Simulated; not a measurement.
## GaAs (F-43m): energy less the reference against strain, fitted and tested on a withheld row

System: GaAs (F-43m), 1 Ga and 1 As in the cell. From the study “GaAs (F-43m): modes against uniaxial strain along [110]”.

Method: DFT PBE, scalar-relativistic, plane waves, PAW; PAW set soft_1. Settings shared by all rows: cutoff 420 eV, 12×12×12 k-mesh, Gaussian occupations, smearing width 0.02 eV. Only the zone centre was solved, so an instability at another wavevector cannot show here.

Stress is positive in compression; energies are extrapolated to zero smearing, and E0 is that at rest; the edges not held and the atoms are relaxed in each cell; all runs use 12×12×12 k points and Gaussian smearing of 0.02 eV.

Results; the value marked ? is withheld:

| strain (%) | energy less the reference (meV/atom) |
| --- | --- |
| -4 | 13.43 |
| -3 | 7.40 |
| -2 | 3.22 |
| -1 | 0.79 |
| 0 | 0.00 |
| 1 | 0.76 |
| 2 | 2.94 |
| 3 | 6.47 |
| 4 | ? |

Choose a law, fit it, and give the withheld energy less the reference (strain = 4 %).

**Law.** Counted from rest, the energy starts with the square of the strain, and a cubic term holds the first anharmonic part. In symbols, E = c2 x² + c3 x³, x in %, with energy less the reference in meV/atom.

**Fit.** Least squares on 7 rows gives c2 = 0.77048 and c3 = -0.017228.

| strain (%) | computed | fit | computed − fit |
| --- | --- | --- | --- |
| -4 | 13.43 | 13.430 | 0.000 |
| -3 | 7.40 | 7.399 | 0.001 |
| -2 | 3.22 | 3.220 | 0.000 |
| -1 | 0.79 | 0.788 | 0.002 |
| 1 | 0.76 | 0.753 | 0.007 |
| 2 | 2.94 | 2.944 | -0.004 |
| 3 | 6.47 | 6.469 | 0.001 |

The cubic term is negative, so stretching costs less than compression of the same size.

**Prediction.** At strain = 4 % the law predicts 11.225 meV/atom. The computed value is 11.25 meV/atom, 0.025 above the prediction. The row lies beyond the fitted rows, so this is an extrapolation. The miss is 8 times the rms residual of the fit, 0.003.

Wall times in the study that this comes from, which may hold more runs than are used here (PBE, GaAs, 2 atoms, k-mesh 12×12×12, cutoff 420 eV), all on 4 threads of Arm Neoverse V2, shared host:

| run | runs | wall time |
| --- | --- | --- |
| cell relaxation | 10 | 3.1 to 21 s each |
| DFPT phonons | 9 | 11 to 50 s each |

[Hosts, paths, dates, database ids (printed as entryN), source tags and the programs' standing remarks are cut or masked in the printed files.]
